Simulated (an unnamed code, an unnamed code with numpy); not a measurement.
# AcCl3: gap and masses at several levels of theory

Wanted: gap, extrema and masses of AcCl3 under several levels of theory at one cell.

Method: DFT LDA, scalar-relativistic, plane waves, PAW, in the first sound run; inputs show where later runs differ, in the unnamed code.

This is a report of a sequence of runs, with most program output left out.

The database entry behind the starting cell is an old determination (1948), so it need not match the best structure at ambient conditions.

In doubt: masses and optical values from hybrid runs of this build are listed as unsure (step 5), which bears on masses.

## (1) The starting structure

The structure is hexagonal, space group P6_3/m (No. 176). Conventional cell: a = 7.630 Å, b = 7.630 Å, c = 4.560 Å, α = 90.00°, β = 90.00°, γ = 120.00°. Nearest to Ac lie 9 Cl at 3.03 to 3.09 Å. Nearest to Cl lie 3 Ac at 3.03 to 3.09 Å. Farther neighbours and most contacts between anions are not listed.

Structure file:

```cif
data_structure
_symmetry_space_group_name_H-M 'P6_3/m'
_symmetry_Int_Tables_number 176
_cell_length_a 7.6300
_cell_length_b 7.6300
_cell_length_c 4.5600
_cell_angle_alpha 90.000
_cell_angle_beta 90.000
_cell_angle_gamma 120.000
_cell_volume 229.90
loop_
_atom_site_label
_atom_site_type_symbol
_atom_site_symmetry_multiplicity
_atom_site_Wyckoff_symbol
_atom_site_fract_x
_atom_site_fract_y
_atom_site_fract_z
_atom_site_occupancy
Ac1 Ac 2 c 0.33333 0.66667 0.25000 1
Cl1 Cl 6 h 0.37500 0.29200 0.25000 1
```

## (2) Run at the given cell

The cell keeps its given size, so that the results do not carry the functional's error in volume. The ions relax in it.

File input.yaml:

```yaml
crystal:
  lattice:
    - [7.63, 0.0, 0.0]
    - [-3.815, 6.607774, 0.0]
    - [0.0, 0.0, 4.56]
  atoms:
    - { symbol: Ac, position: [0.333333, 0.666667, 0.25] }
    - { symbol: Ac, position: [0.666667, 0.333333, 0.75] }
    - { symbol: Cl, position: [0.375, 0.292, 0.25] }
    - { symbol: Cl, position: [0.083, 0.375, 0.75] }
    - { symbol: Cl, position: [0.708, 0.083, 0.25] }
    - { symbol: Cl, position: [0.625, 0.708, 0.75] }
    - { symbol: Cl, position: [0.917, 0.625, 0.25] }
    - { symbol: Cl, position: [0.292, 0.917, 0.75] }
kpoints:
  mp_grid: { grid: [6, 6, 6] }
hamiltonian:
  xc: lda
scf:
  occupations: { method: gaussian, width: 0.02 }
output:
  forces: true
  stress: true
  eigenvalues: true
  populations: true
  write_density: true
  write_potential: true
  elf: true
  volumetric_format: npy
relax:
  adjacent_minimum: "off"
  f_tol: 0.001
  max_steps: 60
```

On the command line:

```console
dft run input.yaml --threads 4 --pin off --max-ram 9216MiB --backend cpu --events-out ev --progress --plain --runs-dir out
```

It took 67 s on 4 threads of Arm Neoverse V1, shared host; peak memory 1.3 GiB; 4.3 min of CPU time.

Step by step:

```
step  energy less that of the first step (eV)  largest force component (eV/Å)
   1                                   0.0000                          0.5186
   2                                  -0.2283                          0.0914
   3                                  -0.2345                          0.0043
   4                                  -0.2345                          0.0043
   5                                  -0.2345                          0.0000
```

The run keeps the 12 symmetry operations that it works with, so distortions that break them were not tested.

The atoms that moved most (Å):

```
atom      dx      dy     dz  length
 Cl7   0.053  -0.136  0.000   0.146
 Cl4  -0.053   0.136  0.000   0.146
 Cl3   0.091   0.114  0.000   0.146
 Cl8   0.145  -0.022  0.000   0.146
 Cl6  -0.091  -0.114  0.000   0.146
 Cl5  -0.145   0.022  0.000   0.146
```

The relaxed structure:

```cif
data_structure
_symmetry_space_group_name_H-M 'P 1'
_symmetry_Int_Tables_number 1
_cell_length_a 7.6300
_cell_length_b 7.6300
_cell_length_c 4.5600
_cell_angle_alpha 90.000
_cell_angle_beta 90.000
_cell_angle_gamma 120.000
_cell_volume 229.90
loop_
_atom_site_label
_atom_site_type_symbol
_atom_site_fract_x
_atom_site_fract_y
_atom_site_fract_z
_atom_site_occupancy
Ac1 Ac 0.33333 0.66667 0.25000 1
Ac2 Ac 0.66667 0.33333 0.75000 1
Cl3 Cl 0.39562 0.30928 0.25000 1
Cl4 Cl 0.08635 0.39562 0.75000 1
Cl5 Cl 0.69072 0.08635 0.25000 1
Cl6 Cl 0.60438 0.69072 0.75000 1
Cl7 Cl 0.91365 0.60438 0.25000 1
Cl8 Cl 0.30928 0.91365 0.75000 1
```

Numbers from this step:

| Quantity | Value |
| --- | --- |
| free energy | -37636.9699 eV |
| pressure | -1.898 GPa |
| energy per atom | -4704.6212 eV |
| volume per atom | 28.74 Å³/atom |
| VBM k | 0, -0.5, 0 |
| CBM k | 0, 0, 0 |
| gap on the ground-state mesh | 4.933 eV |
| direct gap on the ground-state mesh | 5.009 eV |

The relaxation ends 29 meV an atom lower, with a largest force component of 4.6e-5 eV/Å.

## (3) Curvature at the band edges

Central differences along 13 directions give the curvature at each extremum. Two step lengths are used, which the caption names.

File input.yaml:

```yaml
crystal:
  lattice:
    - [7.6300000976, 0.0, 0.0]
    - [-3.8150000488, 6.6077739154, 0.0]
    - [0.0, 0.0, 4.56]
  atoms:
    - { symbol: Ac, position: [0.3333333333, 0.6666666667, 0.25] }
    - { symbol: Ac, position: [0.6666666667, 0.3333333333, 0.75] }
    - { symbol: Cl, position: [0.3956236175, 0.309278595, 0.25] }
    - { symbol: Cl, position: [0.0863450225, 0.3956236175, 0.75] }
    - { symbol: Cl, position: [0.690721405, 0.0863450225, 0.25] }
    - { symbol: Cl, position: [0.6043763825, 0.690721405, 0.75] }
    - { symbol: Cl, position: [0.9136549775, 0.6043763825, 0.25] }
    - { symbol: Cl, position: [0.309278595, 0.9136549775, 0.75] }
kpoints:
  mp_grid: { grid: [6, 6, 6] }
hamiltonian:
  xc: lda
scf:
  occupations: { method: gaussian, width: 0.01 }
  n_extra_bands: 14
output:
  eigenvalues: true
  eigenstates:
    kpoints:
      - [0.0, 0.0, 0.0]
      - [0.009714818, -0.004857409, 0.0]
      - [0.0, 0.008413279, 0.0]
      - [0.0, 0.0, 0.005805972]
      - [0.006869414, 0.00251438, 0.0]
      - [0.006869414, -0.009383793, 0.0]
      - [0.006869414, -0.003434707, 0.004105442]
      - [0.006869414, -0.003434707, -0.004105442]
      [... 98 more points cut here ...]
checkpoint:
  read: start.run
  write: ck
  compress: false
  write_wavefunctions: false
  write_every: 100000
```

Elapsed: 50 s, on 4 threads; peak memory 1.8 GiB.

Numbers from this step:

```yaml
gap: 4.933 eV
least_direct_gap_at_the_extrema: 5.009 eV
```

Principal masses from central differences at 0.008 and 0.03 1/Å; none where several bands meet, where no mass tensor could be fitted or where the gap at the point is too small for a parabola. Band extrema:

```
      band  point  k1    k2  k3  valleys in the zone  degeneracy  E - E_VBM (eV)  direct gap there (eV)  m1 (m_e)  m2 (m_e)  m3 (m_e)  DOS mass of one valley (m_e)  conductivity mass (m_e)  non-parabolicity (1/eV)
conduction      Γ   0     0   0                    1           1           4.933                  5.009     0.788     0.788      1.17                         0.899                    0.884                        -
   valence      M   0  -0.5   0                    3           1               0                  5.234      1.07      1.51      2.98                          1.69                     1.55                        -
```

The refined gap is 4.933 eV, within a few meV of the value on the ground-state mesh. Spin–orbit coupling is left out, and with these heavy atoms it can move the edges and change the masses.

## (4) Self-consistent run, HSE06

This step: DFT HSE06, scalar-relativistic, plane waves, PAW (unnamed code).

File input.yaml:

```yaml
crystal:
  lattice:
    - [7.6300000976, 0.0, 0.0]
    - [-3.8150000488, 6.6077739154, 0.0]
    - [0.0, 0.0, 4.56]
  atoms:
    - { symbol: Ac, position: [0.3333333333, 0.6666666667, 0.25] }
    - { symbol: Ac, position: [0.6666666667, 0.3333333333, 0.75] }
    - { symbol: Cl, position: [0.3956236175, 0.309278595, 0.25] }
    - { symbol: Cl, position: [0.0863450225, 0.3956236175, 0.75] }
    - { symbol: Cl, position: [0.690721405, 0.0863450225, 0.25] }
    - { symbol: Cl, position: [0.6043763825, 0.690721405, 0.75] }
    - { symbol: Cl, position: [0.9136549775, 0.6043763825, 0.25] }
    - { symbol: Cl, position: [0.309278595, 0.9136549775, 0.75] }
kpoints:
  mp_grid: { grid: [3, 3, 4] }
hamiltonian:
  xc: hse06
scf:
  occupations: { method: gaussian, width: 0.01 }
output:
  forces: true
  stress: true
  eigenvalues: true
  populations: true
```

Run time: 6.1 min. Hardware: 4 threads; peak memory 8.1 GiB.

A gap read on the k-mesh alone can miss the band edges.

This step gave:

* free energy: -38574.4597 eV
* pressure: 1.590 GPa
* energy per atom: -4821.8075 eV
* VBM k: 0, 0.3333, 0
* gap on the ground-state mesh: 6.523 eV
* direct gap on the ground-state mesh: 6.561 eV

At this level the gap is 6.52 eV on the k-mesh of the self-consistent run, which can miss the band edges.

## (5) Hybrid levels at the extrema, HSE06

Exact exchange costs far more for each k-point, so these levels are solved only at the extrema found before and at a few neighbours for the electron mass.

input.yaml, as its differences from that of step 4:

```diff
@@ -20,6 +20,12 @@
   occupations: { method: gaussian, width: 0.01 }
+  n_extra_bands: 8
 output:
-  forces: true
-  stress: true
   eigenvalues: true
-  populations: true
+  eigenstates:
+    kpoints:
+      - [0.0, 0.0, 0.0]
+      - [0.0, -0.5, 0.0]
+      - [-0.035840844, 0.012266655, 0.0]
+      - [0.0, 0.0, 0.021772396]
+      - [0.035840844, -0.012266655, 0.0]
+      - [0.0, 0.0, -0.021772396]
```

Wall time 13 min (4 threads); peak memory 7.4 GiB.

Numbers from this step:

```
gap : 6.493 eV
```

From the run's Fermi level; bands 1 to 42 are filled. Levels at the listed points:

```
     k1       k2       k3  band 40 (eV)  band 41 (eV)  band 42 (eV)  band 43 (eV)  band 44 (eV)  band 45 (eV)
      0        0        0        -3.335        -3.299        -3.299         3.262         3.841         3.841
      0     -0.5        0        -3.762          -3.6        -3.231         3.567         3.886         3.955
-0.0358   0.0123        0        -3.337        -3.305        -3.299         3.266         3.839         3.844
      0        0   0.0218        -3.342        -3.302        -3.302         3.265          3.84          3.84
 0.0358  -0.0123        0        -3.337        -3.305        -3.299         3.266         3.839         3.844
      0        0  -0.0218        -3.342        -3.302        -3.302         3.265          3.84          3.84
```

The gap goes from 4.93 eV at the first level to 6.49 eV, as exact exchange lowers the filled states against the empty ones.

## (6) The levels side by side

This step: a comparison of the levels above (unnamed code with numpy post-processing).

Conductivity masses. Electrons: from the curvature at the edge. Holes: thermal values at 300 K, over all valleys and branches. Hybrid rows hold curvatures from a few points. CPU times add up the ground-state, band and mass runs of each level on shared hosts; where the first level's ground state is a relaxation, they do not compare like with like.

```
     level  gap (eV)  VBM  CBM  electron conductivity mass (mₑ)  hole conductivity mass (mₑ)  CPU (s)
  LDA, PAW     4.933    M    Γ                            0.884                         2.14      604
HSE06, PAW     6.493    M    Γ                            0.857                            -     4517
```

## (7) Summary of results

| Item | Value |
| --- | --- |
| LDA, PAW | gap 4.93 eV, M to Γ, electron conductivity mass 0.884 mₑ |
| HSE06, PAW | gap 6.49 eV, M to Γ, electron conductivity mass 0.857 mₑ |

**Reading.** The electron mass moves less than the gap (0.86 to 0.88 mₑ), so the choice among these levels matters little for it. The hybrid's mass rests on level differences of a few meV at one step length, so it is rough. At the common cell the levels leave pressures from -1.9 to 1.6 GPa; each relaxed on its own would give another gap. All levels share one cell, so the differences come from the level of theory, and a little from the coarser k-mesh of the hybrid.

[Launcher and loader lines and one remark on files are left out of these logs.]

[Logs are printed without paths, hosts, clocks, repeated set-up lines and the standing remarks that a program may print on its own settings, such as how far it seeks lower states.]

[Hosts, paths, dates, database ids (printed as entryN), source tags and the programs' standing remarks are cut or masked in the printed files.]
